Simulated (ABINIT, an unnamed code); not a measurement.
## CuCl (Nantokite): G0W0 on several meshes in ABINIT

How does the mesh move the gap of CuCl (Nantokite)?

Program: ABINIT 10.8.3. Level of theory: PBE and many-body steps on it, plane waves. Results are calculated unless marked as measured.

The database entry behind the starting cell differs from later determinations by our own check (0.1 to 0.3 % short, probably kX units), so it need not match the best structure at ambient conditions.

In doubt: a PseudoDojo file used here is known to give poor structures and forces, which bears on pressures, cells, forces and phonons.

## (1) The structure

Symmetry: F-43m, No. 216, cubic system. Conventional cell: a = 5.406 Å, b = 5.406 Å, c = 5.406 Å, α = 90.00°, β = 90.00°, γ = 90.00°. Nearest to Cu lie 4 Cl at 2.34 Å. Nearest to Cl lie 4 Cu at 2.34 Å. Farther neighbours and most contacts between anions are not listed.

The cell and positions come from the Crystallography Open Database and are kept as given unless a step says otherwise.

## (2) Empty states on the mesh, 6×6×6 mesh, 375 bands

This step: ABINIT 10.8.3; DFT, PBE, plane waves, norm-conserving pseudopotentials.

The sums over transitions need many empty states on a uniform mesh; this step solves for them.

run.abi reads:

```
acell 3*1.0 Angstrom
rprim 
  -0.000000000000 2.702850000000 2.702850000000
  2.702850000000 -0.000000000000 2.702850000000
  2.702850000000 2.702850000000 -0.000000000000
ntypat 2
znucl 29 17
natom 2
typat 1 2
xred 
  0.000000000000 0.000000000000 0.000000000000
  0.250000000000 0.250000000000 0.250000000000
pp_dirpath "pseudos"
pseudos "Cu.upf, Cl.upf"
ecut 42
ngkpt 6 6 6
nshiftk 1
shiftk 0 0 0
kptopt 1
chksymbreak 0
irdden 1
istwfk *1
nband 375
prtvol 0
optdriver 6
gwr_task "HDIAGO"
paral_kgb 0
occopt 1
indata_prefix "in"
outdata_prefix "out"
tmpdata_prefix "tmp"
```

Launch:

```
OMP_NUM_THREADS=1 mpirun -n 8 abinit run.abi > log
```

The log of the run:

```text
.Version 10.8.3 of ABINIT. v10.8.2 released Aug 2026.

 Symmetries : space group F-4 3 m (#216); Bravais cF (face-center cubic)
[... echo of the input left out ...]
== DATASET  1 ==================================================================
-   mpi_nproc: 8, omp_nthreads: 1 (-1 if OMP is not activated)

--- !DatasetInfo
iteration_state: {dtset: 1, }
dimensions: {natom: 2, nkpt: 16, mband: 375, nsppol: 1, nspinor: 1, nspden: 1, mpw: 3490, }
cutoff_energies: {ecut:  42.0, pawecutdg:  -1.0, }
[...]
Direct band gap semiconductor
 Fundamental gap:     0.533 (eV)
   VBM:     4.477 (eV) at k: [ 0.0000E+00,  0.0000E+00,  0.0000E+00]
   CBM:     5.010 (eV) at k: [ 0.0000E+00,  0.0000E+00,  0.0000E+00]
 Direct gap:         0.533 (eV) at k: [ 0.0000E+00,  0.0000E+00,  0.0000E+00]

== END DATASET(S) ==============================================================
================================================================================

 -outvars: echo values of variables after computation  --------
           etotal      0.0000000000E+00
            nband         375
             nkpt          16
          spgroup         216
 [... the other variables as echoed above ...]

 Calculation completed.
```

It took 71 s on 8 MPI ranks of Arm Neoverse V1, shared host; peak memory 5.7 GiB; 9.5 min of CPU time.

This step gave:

| Quantity | Value |
| --- | --- |
| gap | 0.5332 eV |
| k of the valence top | 0, 0, 0 |
| k of the conduction bottom | 0, 0, 0 |
| least direct gap | 0.5332 eV |
| k points computed | 16 |
| lowest point of the top converged band, above the valence top | 237.5417 eV |

On this mesh the gap is 0.533 eV.

The density comes from a self-consistent run that is not shown.

## (3) Screening, 6×6×6 mesh, 157 bands, screening to 212.2 eV

The RPA dielectric matrix is built and inverted for each q.

This step: RPA screening on PBE, plane waves, norm-conserving pseudopotentials.

Edit run.abi of step 2 so:

```diff
@@ -20,10 +20,11 @@
 chksymbreak 0
-irdden 1
 istwfk *1
-nband 375
-prtvol 0
-optdriver 6
-gwr_task "HDIAGO"
-paral_kgb 0
 occopt 1
+irdwfk 1
+optdriver 3
+nband 157
+ecuteps 7.8
+inclvkb 2
+awtr 1
+symchi 1
 indata_prefix "in"
```

The log of the run:

```text
.Version 10.8.3 of ABINIT. v10.8.2 released Aug 2026.

 Symmetries : space group F-4 3 m (#216); Bravais cF (face-center cubic)
[... echo of the input left out ...]
== DATASET  1 ==================================================================
-   mpi_nproc: 8, omp_nthreads: 1 (-1 if OMP is not activated)

--- !DatasetInfo
iteration_state: {dtset: 1, }
dimensions: {natom: 2, nkpt: 16, mband: 157, nsppol: 1, nspinor: 1, nspden: 1, mpw: 3490, }
cutoff_energies: {ecut:  42.0, pawecutdg:  -1.0, }
electrons: {nelect:   2.60000000E+01, charge:   0.00000000E+00, occopt:   1.00000000E+00, tsmear:   1.00000000E-02, }

 SCREENING: Calculation of the susceptibility and dielectric matrices

 Based on a program developped by R.W. Godby, V. Olevano, G. Onida, and L. Reining.
 Incorporated in ABINIT by V. Olevano, G.-M. Rignanese, and M. Torrent.
.Using double precision arithmetic ; gwpc =  8

[... cell and pseudopotentials left out ...]
--------------------------------------------------------------------------------

 ==== K-mesh for the wavefunctions ====
 Number of points in the irreducible wedge :    16
[... list of points left out ...]
 Together with 24 symmetry operations and time-reversal symmetry
 yields   216 points in the full Brillouin Zone.

 ==== Q-mesh for the screening function ====
 Number of points in the irreducible wedge :    16
[... list of points left out ...]
 Together with 24 symmetry operations and time-reversal symmetry
 yields   216 points in the full Brillouin Zone.

 setmesh: FFT mesh size selected  =    30x   30x   30
          total number of points  =        27000

 vcoul_init : cutoff-mode = AUXILIARY_FUNCTION
 q-points for optical limit:   1
     1)      0.000010    0.000020    0.000030

- screening: taking advantage of time-reversal symmetry
- Maximum band index for partially occupied states nbvw = 13
- Remaining bands to be divided among processors   nbcw = 144
- Number of bands treated by each node ~18

 Number of electrons calculated from density =   26.0000; Expected =   26.0000
 average of density, n =  0.097562
 r_s =    1.3475
 omega_plasma =   30.1298 [eV]

 calculating chi0 at frequencies [eV] :
  1    0.000000E+00    0.000000E+00
  2    0.000000E+00    3.012979E+01

--------------------------------------------------------------------------------
  q-point number  1        q = ( 0.000000, 0.000000, 0.000000) [r.l.u.]
--------------------------------------------------------------------------------
[... chi0 elements left out ...]
 For q-point:  0.000010 0.000020 0.000030
  dielectric constant =   7.7759
  dielectric constant without local fields =   8.1946

  Average fulfillment of the sum rule on Im[epsilon] for q-point    1 :     59.45  [%]
[... wings left out ...]
  q-point number  2        q = ( 0.166667, 0.000000, 0.000000) [r.l.u.]
--------------------------------------------------------------------------------
[... chi0 elements left out ...]
  Average fulfillment of the sum rule on Im[epsilon] for q-point    2 :     69.63  [%]

 [... 14 further q-points ...]
```

Run time: 3.3 min. Hardware: 8 MPI ranks; peak memory 2.8 GiB.

Numbers from this step:

* ε∞ with local fields, on this mesh, along the program's q direction: 7.776
* the same without local fields: 8.195
* plasma frequency: 30.13 eV
* plane waves in the screening matrix: 283

Local fields lower ε∞ by 5 %.

## (4) 6×6×6

The self-energy is evaluated for the states that the input lists, and the levels follow from it, in one-shot runs by the linearised quasiparticle equation.

This step: G0W0 on PBE, plane waves, norm-conserving pseudopotentials.

Edit run.abi of step 3 so:

```diff
@@ -23,8 +23,15 @@
 irdwfk 1
-optdriver 3
+optdriver 4
 nband 157
+gwcalctyp 0
+ecutsigx 42
+symsigma 1
+nkptgw 1
+kptgw 
+  0.0000000000 0.0000000000 0.0000000000
+bdgw 
+  11 17
 ecuteps 7.8
-inclvkb 2
-awtr 1
-symchi 1
+irdscr 1
+ppmodel 1
 indata_prefix "in"
```

The log of the run:

```text
.Version 10.8.3 of ABINIT. v10.8.2 released Aug 2026.

 Symmetries : space group F-4 3 m (#216); Bravais cF (face-center cubic)
[... echo of the input left out ...]
== DATASET  1 ==================================================================
-   mpi_nproc: 8, omp_nthreads: 1 (-1 if OMP is not activated)

--- !DatasetInfo
iteration_state: {dtset: 1, }
dimensions: {natom: 2, nkpt: 16, mband: 157, nsppol: 1, nspinor: 1, nspden: 1, mpw: 3490, }
cutoff_energies: {ecut:  42.0, pawecutdg:  -1.0, }
electrons: {nelect:   2.60000000E+01, charge:   0.00000000E+00, occopt:   1.00000000E+00, tsmear:   1.00000000E-02, }

 SIGMA: Calculation of the GW corrections

 Based on a program developped by R.W. Godby, V. Olevano, G. Onida, and L. Reining.
 Incorporated in ABINIT by V. Olevano, G.-M. Rignanese, and M. Torrent.
.Using double precision arithmetic ; gwpc =  8

[... cell and pseudopotentials left out ...]
--------------------------------------------------------------------------------

 ==== K-mesh for the wavefunctions ====
 Number of points in the irreducible wedge :    16
[... list of points left out ...]
 Together with 24 symmetry operations and time-reversal symmetry
 yields   216 points in the full Brillouin Zone.

 ==== Q-mesh for screening function ====
 Number of points in the irreducible wedge :    16
[... list of points left out ...]
 Together with 24 symmetry operations and time-reversal symmetry
 yields   216 points in the full Brillouin Zone.

 vcoul_init : cutoff-mode = AUXILIARY_FUNCTION
 q-points for optical limit:   1
     1)      0.000010    0.000020    0.000030
 setmesh: FFT mesh size selected  =    45x   45x   45
          total number of points  =        91125

 Number of electrons calculated from density =   26.0000; Expected =   26.0000
 average of density, n =  0.097562
 r_s =    1.3475
 omega_plasma =   30.1298 [eV]

 === KS Band Gaps ===
  >>>> For spin  1
   Minimum direct gap =   0.5332 [eV], located at k-point      :   0.0000  0.0000  0.0000
   Fundamental gap    =   0.5332 [eV], Top of valence bands at :   0.0000  0.0000  0.0000
                                       Bottom of conduction at :   0.0000  0.0000  0.0000
 SIGMA fundamental parameters:
 PLASMON POLE MODEL  1
 number of plane-waves for SigmaX                 3479
 number of plane-waves for SigmaC and W            283
 number of plane-waves for wavefunctions          3479
 number of bands                                   157
 number of independent spin polarizations            1
 number of spinorial components                      1
 number of k-points in IBZ                          16
 number of q-points in IBZ                          16
 number of symmetry operations                      24
 number of k-points in BZ                          216
 number of q-points in BZ                          216
 number of frequencies for dSigma/dE                 9
 frequency step for dSigma/dE [eV]                0.25
 number of omega for Sigma on real axis              0
 max omega for Sigma on real axis  [eV]           0.00
 zcut for avoiding poles [eV]                     0.10

 EPSILON^-1 parameters (SCR file):
 dimension of the eps^-1 matrix on file            283
 dimension of the eps^-1 matrix used               283
 number of plane-waves for wavefunctions          3479
 number of bands                                   157
 number of q-points in IBZ                          16
 number of frequencies                               2
 number of real frequencies                          1
 number of imag frequencies                          1

 matrix elements of self-energy operator (all in [eV])

 Perturbative Calculation

--- !SelfEnergy_ee
iteration_state: {dtset: 1, }
kpoint     : [   0.000,    0.000,    0.000, ]
spin       : 1
KS_gap     :    0.533
QP_gap     :    1.192
Delta_QP_KS:    0.659
data: !SigmaeeData |
     Band     E0 <VxcDFT>   SigX SigC(E0)      Z dSigC/dE  Sig(E)    E-E0       E
       11   4.477 -28.889 -35.822   6.169   0.747  -0.339 -29.460  -0.570   3.907
       12   4.477 -28.889 -35.822   6.169   0.747  -0.339 -29.460  -0.570   3.907
       13   4.477 -28.889 -35.822   6.169   0.747  -0.339 -29.460  -0.570   3.907
       14   5.010 -10.304  -6.076  -4.120   0.821  -0.218 -10.215   0.089   5.099
       15  11.118 -11.252  -6.005  -4.614   0.816  -0.225 -10.735   0.517  11.635
       16  11.118 -11.252  -6.005  -4.614   0.816  -0.225 -10.735   0.517  11.635
       17  11.118 -11.252  -6.005  -4.614   0.816  -0.225 -10.735   0.517  11.635

== END DATASET(S) ==============================================================
================================================================================

 -outvars: echo values of variables after computation  --------
           etotal      0.0000000000E+00
            nband         157
             nkpt          16
          spgroup         216
 [... the other variables as echoed above ...]

 Calculation completed.
```

Elapsed: 12 s, on 8 MPI ranks; peak memory 2.3 GiB.

Numbers from this step:

```yaml
g0w0_gap_on_the_points_computed: 1.192 eV
starting_gap_on_the_mesh: 0.5332 eV
k_of_the_valence_top: 0, 0, 0
k_of_the_conduction_bottom: 0, 0, 0
z_at_the_valence_top: 0.747
z_at_the_conduction_bottom: 0.821
least_direct_g0w0_gap_on_the_computed_points: 1.192 eV
```

The gap on the mesh goes from 0.53 eV to 1.19 eV, a correction of +0.66 eV.

## (5) Empty states on the mesh, 4×4×4 mesh, 165 bands

This step: DFT, PBE, plane waves, norm-conserving pseudopotentials.

Edit run.abi of step 4 so:

```diff
@@ -15,3 +15,3 @@
 ecut 42
-ngkpt 6 6 6
+ngkpt 4 4 4
 nshiftk 1
@@ -20,18 +20,10 @@
 chksymbreak 0
+irdden 1
 istwfk *1
+nband 165
+prtvol 0
+optdriver 6
+gwr_task "HDIAGO"
+paral_kgb 0
 occopt 1
-irdwfk 1
-optdriver 4
-nband 157
-gwcalctyp 0
-ecutsigx 42
-symsigma 1
-nkptgw 1
-kptgw 
-  0.0000000000 0.0000000000 0.0000000000
-bdgw 
-  11 17
-ecuteps 7.8
-irdscr 1
-ppmodel 1
 indata_prefix "in"
```

The log of the run:

```text
[banner, memory and clock lines left out]
.Version 10.8.3 of ABINIT. v10.8.2 released Aug 2026.

 Symmetries : space group F-4 3 m (#216); Bravais cF (face-center cubic)
[... echo of the input left out ...]
== DATASET  1 ==================================================================
-   mpi_nproc: 8, omp_nthreads: 1 (-1 if OMP is not activated)

--- !DatasetInfo
iteration_state: {dtset: 1, }
dimensions: {natom: 2, nkpt: 8, mband: 165, nsppol: 1, nspinor: 1, nspden: 1, mpw: 3490, }
cutoff_energies: {ecut:  42.0, pawecutdg:  -1.0, }
[...]
Integrated=    2.6000E+01

 === KS gaps after direct diagonalization ===
 Direct band gap semiconductor
 Fundamental gap:     0.533 (eV)
   VBM:     4.477 (eV) at k: [ 0.0000E+00,  0.0000E+00,  0.0000E+00]
   CBM:     5.010 (eV) at k: [ 0.0000E+00,  0.0000E+00,  0.0000E+00]
 Direct gap:         0.533 (eV) at k: [ 0.0000E+00,  0.0000E+00,  0.0000E+00]

== END DATASET(S) ==============================================================

 -outvars: echo values of variables after computation  --------
           etotal      0.0000000000E+00
            nband         165
             nkpt           8
          spgroup         216
 [... the other variables as echoed above ...]

 Calculation completed.
```

Run time: 36 s. Hardware: 8 MPI ranks; peak memory 5.6 GiB.

This step gave:

```yaml
gap: 0.5332 eV
k_of_the_valence_top: 0, 0, 0
k_of_the_conduction_bottom: 0, 0, 0
least_direct_gap: 0.5332 eV
k_points_computed: 8
lowest_point_of_the_top_converged_band_above_the_valence_top: 124.9401 eV
```

On this mesh the gap is 0.533 eV.

## (6) Screening, 4×4×4 mesh, 157 bands, screening to 212.2 eV

This step: RPA screening on PBE, plane waves, norm-conserving pseudopotentials.

Edit run.abi of step 5 so:

```diff
@@ -20,10 +20,11 @@
 chksymbreak 0
-irdden 1
 istwfk *1
-nband 165
-prtvol 0
-optdriver 6
-gwr_task "HDIAGO"
-paral_kgb 0
 occopt 1
+irdwfk 1
+optdriver 3
+nband 157
+ecuteps 7.8
+inclvkb 2
+awtr 1
+symchi 1
 indata_prefix "in"
```

The log of the run:

```text
.Version 10.8.3 of ABINIT. v10.8.2 released Aug 2026.

 Symmetries : space group F-4 3 m (#216); Bravais cF (face-center cubic)
[... echo of the input left out ...]
== DATASET  1 ==================================================================
-   mpi_nproc: 8, omp_nthreads: 1 (-1 if OMP is not activated)

--- !DatasetInfo
iteration_state: {dtset: 1, }
dimensions: {natom: 2, nkpt: 8, mband: 157, nsppol: 1, nspinor: 1, nspden: 1, mpw: 3490, }
cutoff_energies: {ecut:  42.0, pawecutdg:  -1.0, }
electrons: {nelect:   2.60000000E+01, charge:   0.00000000E+00, occopt:   1.00000000E+00, tsmear:   1.00000000E-02, }

 SCREENING: Calculation of the susceptibility and dielectric matrices

 Based on a program developped by R.W. Godby, V. Olevano, G. Onida, and L. Reining.
 Incorporated in ABINIT by V. Olevano, G.-M. Rignanese, and M. Torrent.
.Using double precision arithmetic ; gwpc =  8

[... cell and pseudopotentials left out ...]
--------------------------------------------------------------------------------

 ==== K-mesh for the wavefunctions ====
 Number of points in the irreducible wedge :     8
[... list of points left out ...]
 Together with 24 symmetry operations and time-reversal symmetry
 yields    64 points in the full Brillouin Zone.

 ==== Q-mesh for the screening function ====
 Number of points in the irreducible wedge :     8
[... list of points left out ...]
 Together with 24 symmetry operations and time-reversal symmetry
 yields    64 points in the full Brillouin Zone.

 setmesh: FFT mesh size selected  =    30x   30x   30
          total number of points  =        27000

 vcoul_init : cutoff-mode = AUXILIARY_FUNCTION
 q-points for optical limit:   1
     1)      0.000010    0.000020    0.000030

- screening: taking advantage of time-reversal symmetry
- Maximum band index for partially occupied states nbvw = 13
- Remaining bands to be divided among processors   nbcw = 144
- Number of bands treated by each node ~18

 Number of electrons calculated from density =   26.0000; Expected =   26.0000
 average of density, n =  0.097562
 r_s =    1.3475
 omega_plasma =   30.1298 [eV]

 calculating chi0 at frequencies [eV] :
  1    0.000000E+00    0.000000E+00
  2    0.000000E+00    3.012979E+01

--------------------------------------------------------------------------------
  q-point number  1        q = ( 0.000000, 0.000000, 0.000000) [r.l.u.]
--------------------------------------------------------------------------------
[... chi0 elements left out ...]
 For q-point:  0.000010 0.000020 0.000030
  dielectric constant =  15.0176
  dielectric constant without local fields =  15.4180

  Average fulfillment of the sum rule on Im[epsilon] for q-point    1 :     59.45  [%]
[... wings left out ...]
  q-point number  2        q = ( 0.250000, 0.000000, 0.000000) [r.l.u.]
--------------------------------------------------------------------------------
[... chi0 elements left out ...]
  Average fulfillment of the sum rule on Im[epsilon] for q-point    2 :     67.38  [%]

 [... 6 further q-points ...]
```

It took 30 s on 8 MPI ranks; peak memory 1.6 GiB; 4 min of CPU time.

Numbers from this step:

- ε∞ with local fields, on this mesh, along the program's q direction: 15.02
- the same without local fields: 15.42
- plasma frequency: 30.13 eV
- plane waves in the screening matrix: 283

(Part 1 of 2 ends here.)

[Paths, hosts, dates, memory and timing lines, banners, echoed tables and standing remarks are left out of the program output.]

[Logs are printed without paths, hosts, clocks, repeated set-up lines and the standing remarks that a program may print on its own settings, such as how far it seeks lower states.]

[Runs of the session that timed out or met a known fault of the program may be left out.]

[Hosts, paths, dates, database ids (printed as entryN), source tags and the programs' standing remarks are cut or masked in the printed files.]

[G0W0 gaps are taken among the corrected bands and points alone; a level outside them can change the order at an edge.]

[Where the unnamed code stands beside ABINIT at settings called matched, ABINIT's density can come from a denser mesh and the files from another edition; pairs whose starting gaps differed by over 0.03 eV were left out, so agreement reads better than it is.]
